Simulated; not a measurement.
## C (Diamond): electron mobility, SERTA against temperature, fitted and tested on a withheld row

System: C (Diamond), 2 C in the cell, space group Fd-3m. Cell as run: a = 2.547, b = 2.547, c = 2.547 Å, angles 60.0, 60.0, 60.0°, 2 atoms. From the study “Electron mobility of C (Diamond) from the Boltzmann equation”.

Method: DFT r2SCAN, scalar-relativistic, plane waves, PAW. Settings shared by all rows: cutoff 500 eV, 8×8×8 k-mesh, fixed occupations, mobility mesh 32, 2×2×2 supercell. Impurities, carrier–carrier scattering and the bands' shift with temperature are left out. Semilocal functionals usually give gaps that are too small, and light masses that are too light along with them. The cell is held at the given size, where this functional leaves a pressure of -14.8 GPa; gaps, masses and elastic constants belong to that cell. Without spin–orbit coupling the valence top is threefold; the coupling would split off one band and change the heavy-hole masses.

The table, with one value held back:

| temperature (K) | electron mobility, SERTA (cm²/Vs) |
| --- | --- |
| 150 | 7932 |
| 200 | 4424 |
| 300 | ? |
| 400 | 881 |
| 500 | 486 |

**Question.** Choose a law, fit it, and give the withheld electron mobility, SERTA (temperature = 300 K).

**Law.** Phonon-limited mobilities often follow a power of the temperature over a limited range, a straight line of ln μ against ln T. Only rows from 200 K up are used. In symbols, ln μ = c0 + c1 ln T, with electron mobility, SERTA in cm²/Vs.

**Fit.** Least squares on 3 rows: the means are 5.8348 for ln T and 7.1207 for ln μ; the sums about the means are Sxx = 0.456635 and Sxy = -1.09169. So c1 = Sxy/Sxx = -2.3907 and c0 = 7.1207 − c1 × 5.8348 = 21.07.

| temperature (K) | ln T | ln μ | computed | fit | computed − fit |
| --- | --- | --- | --- | --- | --- |
| 200 | 5.2983 | 8.3948 | 4424 | 4462.0 | -38.0 |
| 400 | 5.9915 | 6.7811 | 881 | 850.8 | 30.2 |
| 500 | 6.2146 | 6.1862 | 486 | 499.1 | -13.1 |

The exponent is c1 = -2.39, so μ goes as T^-2.4 over this range.

**Prediction.** At temperature = 300 K, ln T = 5.7038, the fit gives ln μ = 7.4339, so the law predicts 1692.4 cm²/Vs. The computed value is 1815 cm²/Vs, 122.6 above the prediction (7.2 % of it). The row lies between fitted rows, so this is an interpolation.

The run (finite-displacement phonons and carrier mobility, r2SCAN, C, 2 atoms in the unit cell, k-mesh 8×8×8, cutoff 500 eV, supercell 2×2×2) took 11 s on 1 × NVIDIA GB200 with 16 threads of Arm Neoverse V2, shared host.

[Hosts, paths, dates, database ids (printed as entryN), source tags and the programs' standing remarks are cut or masked in the printed files.]
